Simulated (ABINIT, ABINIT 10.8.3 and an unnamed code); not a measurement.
## MoS2 (P6_3/mmc): one GW calculation in two programs

Wanted: a cross-check of GW on MoS2 (P6_3/mmc) between programs and kinds of potentials.

Program: ABINIT 10.8.3 and the unnamed code. Level of theory: PBE and many-body steps on it, plane waves. Results are calculated unless marked as measured.

Report form: the programs' logs are mostly left out.

The database entry behind the starting cell differs from later determinations by our own check (about 0.3 % long), so it need not match the best structure at ambient conditions.

**1. Set-up**

The structure is hexagonal, space group P6_3/mmc (No. 194). The conventional cell has a = 3.169 Å, b = 3.169 Å, c = 12.324 Å, α = 90.00°, β = 90.00°, γ = 120.00°. Nearest to Mo lie 6 S at 2.41 Å. Nearest to S lie 3 Mo at 2.41 Å. Farther neighbours and most contacts between anions are not listed.

The cell and positions come from the Crystallography Open Database and are kept as given unless a step says otherwise.

**2. Empty states on the mesh, 6×6×1 mesh, 618 bands**

This step: ABINIT 10.8.3; DFT, PBE, plane waves, norm-conserving pseudopotentials.

The sums over transitions need many empty states on a uniform mesh; this step solves for them.

Input file run.abi:

```
acell 3*1.0 Angstrom
rprim 
  3.169000000004 -0.000000000001 0.000000000000
  -1.584500000001 2.744434504597 0.000000000000
  0.000000000000 0.000000000000 12.324000000000
ntypat 2
znucl 42 16
natom 6
typat 1 1 2 2 2 2
xred 
  0.333333333333 0.666666666667 0.250000000000
  0.666666666667 0.333333333333 0.750000000000
  0.333333333333 0.666666666667 0.623000000000
  0.666666666667 0.333333333333 0.123000000000
  0.333333333333 0.666666666667 0.877000000000
  0.666666666667 0.333333333333 0.377000000000
pp_dirpath "pseudos"
pseudos "Mo.upf, S.upf"
ecut 36
ngkpt 6 6 1
nshiftk 1
shiftk 0 0 0
kptopt 1
chksymbreak 0
iscf -2
irdden 1
istwfk *1
nband 618
nbdbuf 56
tolwfr 1e-09
nstep 60
prtvol 0
indata_prefix "in"
outdata_prefix "out"
tmpdata_prefix "tmp"
```

Run with:

```sh
$ OMP_NUM_THREADS=1 mpirun -n 4 abinit run.abi > log
```

This step gave:

```yaml
gap: 0.8887 eV
k_of_the_valence_top: 0, 0, 0
k_of_the_conduction_bottom: 0.1667, 0.1667, 0
least_direct_gap: 1.654 eV
k_points_computed: 7
lowest_point_of_the_top_converged_band_above_the_valence_top: 153.8866 eV
```

On this mesh the gap is 0.889 eV.

The density comes from a self-consistent run that is not shown.

**3. Screening, 6×6×1 mesh, 244 bands, screening to 176.9 eV**

The RPA dielectric matrix is built and inverted for each q.

This step: RPA screening on PBE, plane waves, norm-conserving pseudopotentials.

run.abi, as its differences from that of step 2:

```diff
@@ -24,10 +24,11 @@
 chksymbreak 0
-iscf -2
-irdden 1
 istwfk *1
-nband 618
-nbdbuf 56
-tolwfr 1e-09
-nstep 60
-prtvol 0
+occopt 1
+irdwfk 1
+optdriver 3
+nband 244
+ecuteps 6.5
+inclvkb 2
+awtr 1
+symchi 1
 indata_prefix "in"
```

This step gave:

```
ε∞ with local fields, on this mesh, along the program's q direction : 14.46
the same without local fields                                       : 16.30
plasma frequency                                                    : 25.86 eV
plane waves in the screening matrix                                 : 573
```

Local fields lower ε∞ by 11 %. On a Γ-centred mesh this coarse the value itself is usually too large, while a short band sum pulls it down.

**4. ABINIT, norm-conserving, Godby-Needs plasmon pole**

The self-energy is evaluated for the states that the input lists, and the levels follow from it, in one-shot runs by the linearised quasiparticle equation.

This step: G0W0 on PBE, plane waves, norm-conserving pseudopotentials.

run.abi, as its differences from that of step 3:

```diff
@@ -27,8 +27,19 @@
 irdwfk 1
-optdriver 3
+optdriver 4
 nband 244
+gwcalctyp 0
+ecutsigx 36
+symsigma 1
+nkptgw 3
+kptgw 
+  0.0000000000 0.0000000000 0.0000000000
+  0.1666666667 0.1666666667 0.0000000000
+  0.3333333333 0.3333333333 0.0000000000
+bdgw 
+  25 28
+  25 28
+  25 28
 ecuteps 6.5
-inclvkb 2
-awtr 1
-symchi 1
+irdscr 1
+ppmodel 1
 indata_prefix "in"
```

This step gave:

* G0W0 gap on the points computed: 1.219 eV
* starting gap on the mesh: 0.8887 eV
* k of the valence top: 0, 0, 0
* k of the conduction bottom: 0.1667, 0.1667, 0
* Z at the valence top: 0.771
* Z at the conduction bottom: 0.78
* least direct G0W0 gap on the computed points: 2.138 eV

The gap on the mesh goes from 0.89 eV to 1.22 eV, a correction of +0.33 eV.

**5. Screening, 6×6×1 mesh, 244 bands, screening to 176.9 eV**

This step: RPA screening on PBE, plane waves, norm-conserving pseudopotentials.

run.abi, as its differences from that of step 4:

```diff
@@ -27,19 +27,13 @@
 irdwfk 1
-optdriver 4
+optdriver 3
 nband 244
-gwcalctyp 0
-ecutsigx 36
-symsigma 1
-nkptgw 3
-kptgw 
-  0.0000000000 0.0000000000 0.0000000000
-  0.1666666667 0.1666666667 0.0000000000
-  0.3333333333 0.3333333333 0.0000000000
-bdgw 
-  25 28
-  25 28
-  25 28
 ecuteps 6.5
-irdscr 1
-ppmodel 1
+inclvkb 2
+awtr 1
+symchi 1
+gwcalctyp 2
+nfreqre 16
+freqremax 40 eV
+nfreqim 8
+spmeth 0
 indata_prefix "in"
```

This step gave:

```yaml
eps_infinity_with_local_fields_on_this_mesh_along_the_program_s_q_direction: 14.46
the_same_without_local_fields: 16.30
plasma_frequency: 25.86 eV
plane_waves_in_the_screening_matrix: 573
```

**6. ABINIT, norm-conserving, contour deformation**

This step: G0W0 on PBE, plane waves, norm-conserving pseudopotentials.

run.abi, as its differences from that of step 5:

```diff
@@ -27,13 +27,19 @@
 irdwfk 1
-optdriver 3
+optdriver 4
 nband 244
+gwcalctyp 2
+ecutsigx 36
+symsigma 1
+nkptgw 3
+kptgw 
+  0.0000000000 0.0000000000 0.0000000000
+  0.1666666667 0.1666666667 0.0000000000
+  0.3333333333 0.3333333333 0.0000000000
+bdgw 
+  25 28
+  25 28
+  25 28
 ecuteps 6.5
-inclvkb 2
-awtr 1
-symchi 1
-gwcalctyp 2
-nfreqre 16
-freqremax 40 eV
-nfreqim 8
-spmeth 0
+irdscr 1
+gwmem 01
 indata_prefix "in"
```

Numbers from this step:

- G0W0 gap on the points computed: 1.206 eV
- starting gap on the mesh: 0.8887 eV
- k of the valence top: 0, 0, 0
- k of the conduction bottom: 0.1667, 0.1667, 0
- Z at the valence top: 0.732
- Z at the conduction bottom: 0.742
- least direct G0W0 gap on the computed points: 2.064 eV

Against G0W0 in ABINIT (6×6×1 mesh, 244 bands, screening to 176.9 eV, Godby-Needs plasmon pole), the gap moves by −0.013 eV.

**7. The unnamed code, norm-conserving, Godby-Needs plasmon pole**

This step: unnamed code; G0W0 on PBE, plane waves, norm-conserving pseudopotentials.

Now the one-shot GW correction: screening in the RPA, then the self-energy of the levels asked for.

Input file input.yaml:

```yaml
crystal:
  lattice:
    - [3.169, 0.0, 0.0]
    - [-1.5845, 2.7444345046, 0.0]
    - [0.0, 0.0, 12.324]
  atoms:
    - { symbol: Mo, position: [0.3333333333, 0.6666666667, 0.25] }
    - { symbol: Mo, position: [0.6666666667, 0.3333333333, 0.75] }
    - { symbol: S, position: [0.3333333333, 0.6666666667, 0.623] }
    - { symbol: S, position: [0.6666666667, 0.3333333333, 0.123] }
    - { symbol: S, position: [0.3333333333, 0.6666666667, 0.877] }
    - { symbol: S, position: [0.6666666667, 0.3333333333, 0.377] }
kpoints:
  mp_grid: { grid: [6, 6, 1] }
hamiltonian:
  xc: pbe
  pseudopotentials: { kind: nc, accuracy: standard }
scf:
  occupations: { method: fixed }
gw:
  n_empty_bands: 218
  ecut_chi: 176.87
  qp_bands: [v2, c2]
  qp_kpoints:
    - [0.0, 0.0, 0.0]
    - [0.1666666666667, 0.1666666666667, 0.0]
    - [0.3333333333333, 0.3333333333333, 0.0]
  screening: { model: godby_needs }
  pair_densities: pseudo
  plasmon_pole_fit_frequency: 25.864
basis:
  ecutwfc: 979.61
```

Run with:

```sh
$ dft run input.yaml --threads 4 --pin off --max-ram 14745MiB --backend cpu --events-out ev --progress --plain --runs-dir out
```

The job ended after 52 s (4 threads; peak memory 1.6 GiB; 3.4 min of CPU time).

This step gave:

```yaml
g0w0_gap_on_the_points_computed: 1.266 eV
starting_gap_on_the_mesh: 0.8883 eV
z_at_the_valence_top: 0.7717
z_at_the_conduction_bottom: 0.7809
k_of_the_valence_top: 0, 0, 0
k_of_the_conduction_bottom: 0.1667, 0.1667, 0
gap_by_the_linearised_equation: 1.266 eV
```

Against G0W0 in ABINIT (6×6×1 mesh, 244 bands, screening to 176.9 eV, Godby-Needs plasmon pole), the gap moves by +0.047 eV.

**8. The unnamed code, PAW, contour deformation**

This step: G0W0 on PBE, plane waves, PAW.

input.yaml, as its differences from that of step 7:

```diff
@@ -16,3 +16,2 @@
   xc: pbe
-  pseudopotentials: { kind: nc, accuracy: standard }
 scf:
@@ -27,6 +26,2 @@
     - [0.3333333333333, 0.3333333333333, 0.0]
-  screening: { model: godby_needs }
-  pair_densities: pseudo
-  plasmon_pole_fit_frequency: 25.864
-basis:
-  ecutwfc: 979.61
+  screening: { model: contour_deformation }
```

Elapsed: 43 s, on 4 threads; peak memory 0.76 GiB.

Numbers from this step:

```
G0W0 gap on the points computed : 1.229 eV
starting gap on the mesh        : 0.8852 eV
Z at the valence top            : 0.7351
Z at the conduction bottom      : 0.7453
k of the valence top            : 0, 0, 0
k of the conduction bottom      : 0.1667, 0.1667, 0
gap by the linearised equation  : 1.232 eV
```

Against G0W0 in ABINIT (6×6×1 mesh, 244 bands, screening to 176.9 eV, contour deformation), the gap moves by +0.023 eV.

**9. The unnamed code, norm-conserving, contour deformation**

This step: G0W0 on PBE, plane waves, norm-conserving pseudopotentials.

input.yaml, as its differences from that of step 8:

```diff
@@ -16,2 +16,3 @@
   xc: pbe
+  pseudopotentials: { kind: nc, accuracy: standard }
 scf:
@@ -27 +28,4 @@
   screening: { model: contour_deformation }
+  pair_densities: pseudo
+basis:
+  ecutwfc: 979.61
```

Wall time 58 s (4 threads); peak memory 1.6 GiB; 3.7 min of CPU time.

Numbers from this step:

```yaml
g0w0_gap_on_the_points_computed: 1.250 eV
starting_gap_on_the_mesh: 0.8883 eV
k_of_the_valence_top: 0, 0, 0
k_of_the_conduction_bottom: 0.1667, 0.1667, 0
gap_by_the_linearised_equation: 1.251 eV
```

Against G0W0 in ABINIT (6×6×1 mesh, 244 bands, screening to 176.9 eV, contour deformation), the gap moves by +0.044 eV.

**10. Side by side**

Times are wall times on the hardware named with each run, good to a factor of about two.

| run | mesh | bands | screening cutoff (eV) | DFT gap (eV) | gap on the mesh (eV) | direct (eV) | ε∞ used | time |
| --- | --- | --- | --- | --- | --- | --- | --- | --- |
| ABINIT, norm-conserving, Godby-Needs plasmon pole | 6×6×1 | 244 | 176.9 | 0.889 | 1.219 | 2.138 | 14.46 | - |
| ABINIT, norm-conserving, contour deformation | 6×6×1 | 244 | 176.9 | 0.889 | 1.206 | 2.064 | 14.46 | - |
| unnamed code, norm-conserving, Godby-Needs plasmon pole | 6×6×1 | 244 | 176.87 | 0.888 | 1.266 | - | 12.25 | 52 s |
| unnamed code, PAW, contour deformation | 6×6×1 | 244 | 176.87 | 0.885 | 1.229 | - | 12.28 | 43 s |
| unnamed code, norm-conserving, contour deformation | 6×6×1 | 244 | 176.87 | 0.888 | 1.250 | - | 12.25 | 58 s |

**11. Results**

| Property | Result |
| --- | --- |
| ABINIT, norm-conserving, Godby-Needs plasmon pole | 1.219 eV |
| ABINIT, norm-conserving, contour deformation | 1.206 eV |
| unnamed code, norm-conserving, Godby-Needs plasmon pole | 1.266 eV |
| unnamed code, PAW, contour deformation | 1.229 eV |
| unnamed code, norm-conserving, contour deformation | 1.250 eV |
| known limits | not at the basis limit; no spin-orbit coupling; coarse k mesh |

unnamed code, norm-conserving, Godby-Needs plasmon pole lies +0.047 eV from ABINIT, norm-conserving, Godby-Needs plasmon pole; the starts differ by −0.0004 eV and the shifts by +0.047 eV. The unnamed code, PAW, contour deformation lies +0.023 eV from ABINIT, norm-conserving, contour deformation; the starts differ by −0.004 eV and the shifts by +0.027 eV. The unnamed code, norm-conserving, contour deformation lies +0.044 eV from ABINIT, norm-conserving, contour deformation; the starts differ by −0.0004 eV and the shifts by +0.044 eV. Rows with PAW differ in potentials and in the treatment of core-valence exchange; only pairs with norm-conserving files and the same frequency model test the programs themselves. The unnamed code builds its density on the GW mesh itself and its time holds the whole chain; ABINIT read a density from a denser mesh. Bands and cutoff are finite, so the gap is not at the basis limit. The miss can reach some tenths of an eV and take either sign; the mesh is an error of its own. In the G0W0 runs levels were corrected at 3 k points alone, so a gap called «on the mesh» is the least over those, and an edge elsewhere would be missed. The 6×6×1 mesh is coarse for this cell (its supercell is 12 Å along the shortest edge). The RPA ε∞ on it, from the PBE start, is 6.85 and 14.95; such meshes misread the long-range screening, most where the gap is narrow. The many-body steps are scalar-relativistic: spin-orbit coupling is not in them.

[Paths, hosts, dates, memory and timing lines, banners, echoed tables and standing remarks are left out of the program output.]

[Logs are printed without paths, hosts, clocks, repeated set-up lines and the standing remarks that a program may print on its own settings, such as how far it seeks lower states.]

[Runs of the session that timed out or met a known fault of the program may be left out.]

[Hosts, paths, dates, database ids (printed as entryN), source tags and the programs' standing remarks are cut or masked in the printed files.]

[G0W0 gaps are taken among the corrected bands and points alone; a level outside them can change the order at an edge.]

[Where the unnamed code stands beside ABINIT at settings called matched, ABINIT's density can come from a denser mesh and the files from another edition; pairs whose starting gaps differed by over 0.03 eV were left out, so agreement reads better than it is.]
